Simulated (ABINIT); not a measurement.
# KI (Pm-3m): G0W0 in ABINIT against the bands in the screening, part 2 of 2

Wanted: the cheapest bands in the screening that holds the gap of KI (Pm-3m).

ABINIT 10.8.3; LDA and many-body steps on it, plane waves. Known limits of the many-body steps: not at the basis limit; no spin-orbit coupling; coarse k mesh.

So far. Step 2 (Screening, 2×2×2 mesh, 16 bands, screening to 106.1 eV): Local fields lower ε∞ by 14 %. On a Γ-centred mesh this coarse the value itself is usually too large, while a short band sum pulls it down. Step 3 (16 bands): The gap on the mesh goes from 2.98 eV to 5.16 eV, a correction of +2.18 eV.

### Step 5. 40 bands

This step: G0W0 on LDA, plane waves, norm-conserving pseudopotentials.

File run.abi:

```
acell 3*1.0 Angstrom
rprim 
  4.291196660000 0.000000000000 0.000000000000
  0.000000000000 4.291196660000 0.000000000000
  0.000000000000 0.000000000000 4.291196660000
ntypat 2
znucl 19 53
natom 2
typat 1 2
xred 
  0.000000000000 0.000000000000 0.000000000000
  0.500000000000 0.500000000000 0.500000000000
pp_dirpath "pseudos"
pseudos "K.upf, I.upf"
ecut 32
ngkpt 2 2 2
nshiftk 1
shiftk 0 0 0
kptopt 1
chksymbreak 0
istwfk *1
occopt 1
irdwfk 1
optdriver 4
nband 40
gwcalctyp 0
ecutsigx 32
symsigma 1
nkptgw 2
kptgw 
  0.5000000000 0.5000000000 0.0000000000
  0.0000000000 0.0000000000 0.0000000000
bdgw 
  6 10
  6 11
ecuteps 3.9
irdscr 1
ppmodel 1
indata_prefix "in"
outdata_prefix "out"
tmpdata_prefix "tmp"
```

Run with:

```sh
$ OMP_NUM_THREADS=1 mpirun -n 4 abinit run.abi > log
```

Log:

```text
.Version 10.8.3 of ABINIT. v10.8.2 released Aug 2026.

 Symmetries : space group Pm -3 m (#221); Bravais cP (primitive cubic)
[... echo of the input left out ...]
== DATASET  1 ==================================================================
-   mpi_nproc: 4, omp_nthreads: 1 (-1 if OMP is not activated)

--- !DatasetInfo
iteration_state: {dtset: 1, }
dimensions: {natom: 2, nkpt: 4, mband: 40, nsppol: 1, nspinor: 1, nspden: 1, mpw: 4636, }
cutoff_energies: {ecut:  32.0, pawecutdg:  -1.0, }
electrons: {nelect:   1.60000000E+01, charge:   0.00000000E+00, occopt:   1.00000000E+00, tsmear:   1.00000000E-02, }

 SIGMA: Calculation of the GW corrections

 Based on a program developped by R.W. Godby, V. Olevano, G. Onida, and L. Reining.
 Incorporated in ABINIT by V. Olevano, G.-M. Rignanese, and M. Torrent.
.Using double precision arithmetic ; gwpc =  8

[... cell and pseudopotentials left out ...]
--------------------------------------------------------------------------------

 ==== K-mesh for the wavefunctions ====
 Number of points in the irreducible wedge :     4
[... list of points left out ...]
 Together with 48 symmetry operations and time-reversal symmetry
 yields     8 points in the full Brillouin Zone.

 ==== Q-mesh for screening function ====
 Number of points in the irreducible wedge :     4
[... list of points left out ...]
 Together with 48 symmetry operations and time-reversal symmetry
 yields     8 points in the full Brillouin Zone.

 vcoul_init : cutoff-mode = AUXILIARY_FUNCTION
 q-points for optical limit:   1
     1)      0.000010    0.000020    0.000030
 setmesh: FFT mesh size selected  =    45x   45x   45
          total number of points  =        91125

 Number of electrons calculated from density =   16.0000; Expected =   16.0000
[...]
number of omega for Sigma on real axis              0
 max omega for Sigma on real axis  [eV]           0.00
 zcut for avoiding poles [eV]                     0.10

 EPSILON^-1 parameters (SCR file):
 dimension of the eps^-1 matrix on file            179
 dimension of the eps^-1 matrix used               179
 number of plane-waves for wavefunctions          4625
 number of bands                                    40
 number of q-points in IBZ                           4
 number of frequencies                               2
 number of real frequencies                          1
 number of imag frequencies                          1

 matrix elements of self-energy operator (all in [eV])

 Perturbative Calculation

--- !SelfEnergy_ee
iteration_state: {dtset: 1, }
kpoint     : [   0.500,    0.500,    0.000, ]
spin       : 1
KS_gap     :    3.663
QP_gap     :    5.450
Delta_QP_KS:    1.787
data: !SigmaeeData |
     Band     E0 <VxcDFT>   SigX SigC(E0)      Z dSigC/dE  Sig(E)    E-E0       E
        6  -0.429 -10.326 -13.514   2.186   0.801  -0.248 -11.129  -0.803  -1.231
        7  -0.429 -10.326 -13.514   2.186   0.801  -0.248 -11.129  -0.803  -1.231
        8   1.313 -11.349 -14.380   2.268   0.806  -0.240 -11.964  -0.615   0.698
[...]
--- !SelfEnergy_ee
iteration_state: {dtset: 1, }
kpoint     : [   0.000,    0.000,    0.000, ]
spin       : 1
KS_gap     :    3.352
QP_gap     :    5.206
Delta_QP_KS:    1.854
data: !SigmaeeData |
     Band     E0 <VxcDFT>   SigX SigC(E0)      Z dSigC/dE  Sig(E)    E-E0       E
[...]
10   5.876  -7.801  -3.166  -2.962   0.833  -0.201  -6.408   1.393   7.269
       11   5.876  -7.801  -3.166  -2.962   0.833  -0.201  -6.408   1.393   7.269

== END DATASET(S) ==============================================================
================================================================================

 -outvars: echo values of variables after computation  --------
           etotal      0.0000000000E+00
            nband          40
             nkpt           4
          spgroup         221
 [... the other variables as echoed above ...]

 Calculation completed.
```

Run time: 3.7 s. Hardware: 4 MPI ranks of Arm Neoverse V1, shared host; peak memory 0.55 GiB.

This step gave:

```yaml
g0w0_gap_on_the_points_computed: 4.788 eV
starting_gap_on_the_mesh: 2.984 eV
k_of_the_valence_top: 0.5, 0.5, 0
k_of_the_conduction_bottom: 0, 0, 0
z_at_the_valence_top: 0.806
z_at_the_conduction_bottom: 0.835
least_direct_g0w0_gap_on_the_computed_points: 5.206 eV
```

Against the run before, the gap moves by −0.372 eV.

### Step 6. Screening, 2×2×2 mesh, 83 bands, screening to 106.1 eV

This step: RPA screening on LDA, plane waves, norm-conserving pseudopotentials.

Edit run.abi of step 5 so:

```diff
@@ -23,17 +23,8 @@
 irdwfk 1
-optdriver 4
-nband 40
-gwcalctyp 0
-ecutsigx 32
-symsigma 1
-nkptgw 2
-kptgw 
-  0.5000000000 0.5000000000 0.0000000000
-  0.0000000000 0.0000000000 0.0000000000
-bdgw 
-  6 10
-  6 11
+optdriver 3
+nband 83
 ecuteps 3.9
-irdscr 1
-ppmodel 1
+inclvkb 2
+awtr 1
+symchi 1
 indata_prefix "in"
```

Log:

```text
.Version 10.8.3 of ABINIT. v10.8.2 released Aug 2026.

 Symmetries : space group Pm -3 m (#221); Bravais cP (primitive cubic)
[... echo of the input left out ...]
== DATASET  1 ==================================================================
-   mpi_nproc: 4, omp_nthreads: 1 (-1 if OMP is not activated)

--- !DatasetInfo
iteration_state: {dtset: 1, }
dimensions: {natom: 2, nkpt: 4, mband: 83, nsppol: 1, nspinor: 1, nspden: 1, mpw: 4636, }
cutoff_energies: {ecut:  32.0, pawecutdg:  -1.0, }
[...]
--------------------------------------------------------------------------------
[... chi0 elements left out ...]
 For q-point:  0.000010 0.000020 0.000030
  dielectric constant =   4.8035
  dielectric constant without local fields =   5.7483

  Average fulfillment of the sum rule on Im[epsilon] for q-point    1 :     74.38  [%]
[... wings left out ...]
  q-point number  2        q = ( 0.500000, 0.000000, 0.000000) [r.l.u.]
--------------------------------------------------------------------------------
[... chi0 elements left out ...]
  Average fulfillment of the sum rule on Im[epsilon] for q-point    2 :     81.53  [%]

 [... 2 further q-points ...]
```

Wall time 4.3 s (4 MPI ranks); peak memory 0.45 GiB.

Numbers from this step:

* ε∞ with local fields, on this mesh, along the program's q direction: 4.803
* the same without local fields: 5.748
* plasma frequency: 16.71 eV
* plane waves in the screening matrix: 179

### Step 7. 83 bands

This step: G0W0 on LDA, plane waves, norm-conserving pseudopotentials.

Edit run.abi of step 6 so:

```diff
@@ -23,8 +23,17 @@
 irdwfk 1
-optdriver 3
-nband 83
+optdriver 4
+nband 40
+gwcalctyp 0
+ecutsigx 32
+symsigma 1
+nkptgw 2
+kptgw 
+  0.5000000000 0.5000000000 0.0000000000
+  0.0000000000 0.0000000000 0.0000000000
+bdgw 
+  6 10
+  6 11
 ecuteps 3.9
-inclvkb 2
-awtr 1
-symchi 1
+irdscr 1
+ppmodel 1
 indata_prefix "in"
```

Log:

```text
.Version 10.8.3 of ABINIT. v10.8.2 released Aug 2026.

 Symmetries : space group Pm -3 m (#221); Bravais cP (primitive cubic)
[... echo of the input left out ...]
== DATASET  1 ==================================================================
-   mpi_nproc: 4, omp_nthreads: 1 (-1 if OMP is not activated)

--- !DatasetInfo
iteration_state: {dtset: 1, }
dimensions: {natom: 2, nkpt: 4, mband: 40, nsppol: 1, nspinor: 1, nspden: 1, mpw: 4636, }
cutoff_energies: {ecut:  32.0, pawecutdg:  -1.0, }
[...]
Band     E0 <VxcDFT>   SigX SigC(E0)      Z dSigC/dE  Sig(E)    E-E0       E
[...]
10   5.876  -7.801  -3.166  -3.030   0.833  -0.200  -6.464   1.337   7.213
       11   5.876  -7.801  -3.166  -3.030   0.833  -0.200  -6.464   1.337   7.213

== END DATASET(S) ==============================================================
================================================================================

 -outvars: echo values of variables after computation  --------
           etotal      0.0000000000E+00
            nband          40
             nkpt           4
          spgroup         221
 [... the other variables as echoed above ...]

 Calculation completed.
```

Wall time 3.7 s (4 MPI ranks); peak memory 0.55 GiB.

Numbers from this step:

| Item | Value |
| --- | --- |
| G0W0 gap on the points computed | 4.777 eV |
| starting gap on the mesh | 2.984 eV |
| k of the valence top | 0.5, 0.5, 0 |
| k of the conduction bottom | 0, 0, 0 |
| least direct G0W0 gap on the computed points | 5.197 eV |

Against the run before, the gap moves by −0.011 eV.

### Step 8. The runs together

Times are wall times on 4 MPI ranks of Arm Neoverse V1, shared host, good to a factor of about two. A run's time includes the screening step that it read.

```tsv
run	mesh	bands	screening cutoff (eV)	DFT gap (eV)	gap on the mesh (eV)	direct (eV)	ε∞ used	time
16 bands	2×2×2	40	106.1	2.984	5.160	5.573	4.73	6.4 s
40 bands	2×2×2	40	106.1	2.984	4.788	5.206	4.79	7 s
83 bands	2×2×2	40	106.1	2.984	4.777	5.197	4.80	8 s
```

### Step 9. Outcome

| Quantity | Value |
| --- | --- |
| 16 bands | 5.160 eV |
| 40 bands | 4.788 eV |
| 83 bands | 4.777 eV |
| known limits | not at the basis limit; no spin-orbit coupling; coarse k mesh |

**Reading.** The setting moved: bands in the screening. From 16 bands to 83 bands the gap moves by −0.38 eV. The last step still moves it by −0.011 eV. Bands and screening cutoff are coupled, so a series along one setting does not show full convergence. Bands and cutoff are finite, so the gap is not at the basis limit. The miss can reach some tenths of an eV and take either sign; the mesh is an error of its own. In the G0W0 runs levels were corrected at 2 k points alone, so a gap called «on the mesh» is the least over those, and an edge elsewhere would be missed. The 2×2×2 mesh is coarse for this cell, which bears on the long-range parts of exchange and screening. The many-body steps are scalar-relativistic: spin-orbit coupling is not in them.

[Paths, hosts, dates, memory and timing lines, banners, echoed tables and standing remarks are left out of the program output.]

[Logs are printed without paths, hosts, clocks, repeated set-up lines and the standing remarks that a program may print on its own settings, such as how far it seeks lower states.]

[Runs of the session that timed out or met a known fault of the program may be left out.]

[Hosts, paths, dates, database ids (printed as entryN), source tags and the programs' standing remarks are cut or masked in the printed files.]

[G0W0 gaps are taken among the corrected bands and points alone; a level outside them can change the order at an edge.]

[Where the unnamed code stands beside ABINIT at settings called matched, ABINIT's density can come from a denser mesh and the files from another edition; pairs whose starting gaps differed by over 0.03 eV were left out, so agreement reads better than it is.]
